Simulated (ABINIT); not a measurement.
BaAlGeH (P3m1), treated twice.

```xyz
4
Lattice="4.3448 0.0000 0.0000 -2.1724 3.7627 0.0000 0.0000 0.0000 5.2161" Properties=species:S:1:pos:R:3 pbc="T T T"
Ba    0.0000    0.0000    0.0000
Al    2.1724    1.2542    2.8141
Ge    0.0000    2.5085    2.3738
H     2.1724    1.2542    4.5395
```

The cell and positions come from the Crystallography Open Database and are kept as given unless a step says otherwise. Spin-orbit coupling is left out unless a run names it.

The first (ABINIT, G0W0 on PBEsol, norm-conserving files, 3×3×2 mesh, 74 bands, screening to 106.1 eV, Godby-Needs plasmon pole) moved the gap on the mesh from 1.13 eV to 1.48 eV.

Question: What gap does the second give (ABINIT, evGW0 on PBEsol, norm-conserving files, 3×3×2 mesh, 74 bands, screening to 106.1 eV, Godby-Needs plasmon pole, carried to self-consistency)?

1.48 eV, that is +0.002 eV from the first. Updating the levels in G widens the gap a little.

A denser mesh or path gives a starting gap of 0.79 eV: the GW mesh misses a band edge, so its gaps are not the fundamental one.

The 3×3×2 mesh is coarse for this cell, which bears on the long-range parts of exchange and screening.

Measured cost of this study's runs, whether or not they are used above (ABINIT, PBEsol, BaAlGeH, 4 atoms, cutoff 56 Ha), all on 4 MPI ranks of Intel Xeon Platinum 8259CL at 2.50GHz (Skylake/Cascade Lake), shared host:

| run | k-mesh | bands | screening cutoff | frequencies | runs | wall time |
| --- | --- | --- | --- | --- | --- | --- |
| SCF | 6×6×4 | – | – | – | 1 | 3.5 min |
| states at fixed density | 3×3×2 | 80 | – | – | 1 | 2 min |
| screening | 3×3×2 | 74 | 3.9 Ha | plasmon pole | 1 | 58 s |
| G0W0 self-energy | 3×3×2 | 74 | 3.9 Ha | plasmon pole | 1 | 21 s |
| evGW0 self-energy, one cycle | 3×3×2 | 74 | 3.9 Ha | plasmon pole | 3 | 78 to 93 s each |

Each time is that of one step. Some steps read the files of earlier runs, which need not all be listed here.

[Paths, hosts, dates, memory and timing lines, banners, echoed tables and standing remarks are left out of the program output.]

[Logs are printed without paths, hosts, clocks, repeated set-up lines and the standing remarks that a program may print on its own settings, such as how far it seeks lower states.]

[Runs of the session that timed out or met a known fault of the program may be left out.]

[Hosts, paths, dates, database ids (printed as entryN), source tags and the programs' standing remarks are cut or masked in the printed files.]

[G0W0 gaps are taken among the corrected bands and points alone; a level outside them can change the order at an edge.]

[Where the unnamed code stands beside ABINIT at settings called matched, ABINIT's density can come from a denser mesh and the files from another edition; pairs whose starting gaps differed by over 0.03 eV were left out, so agreement reads better than it is.]
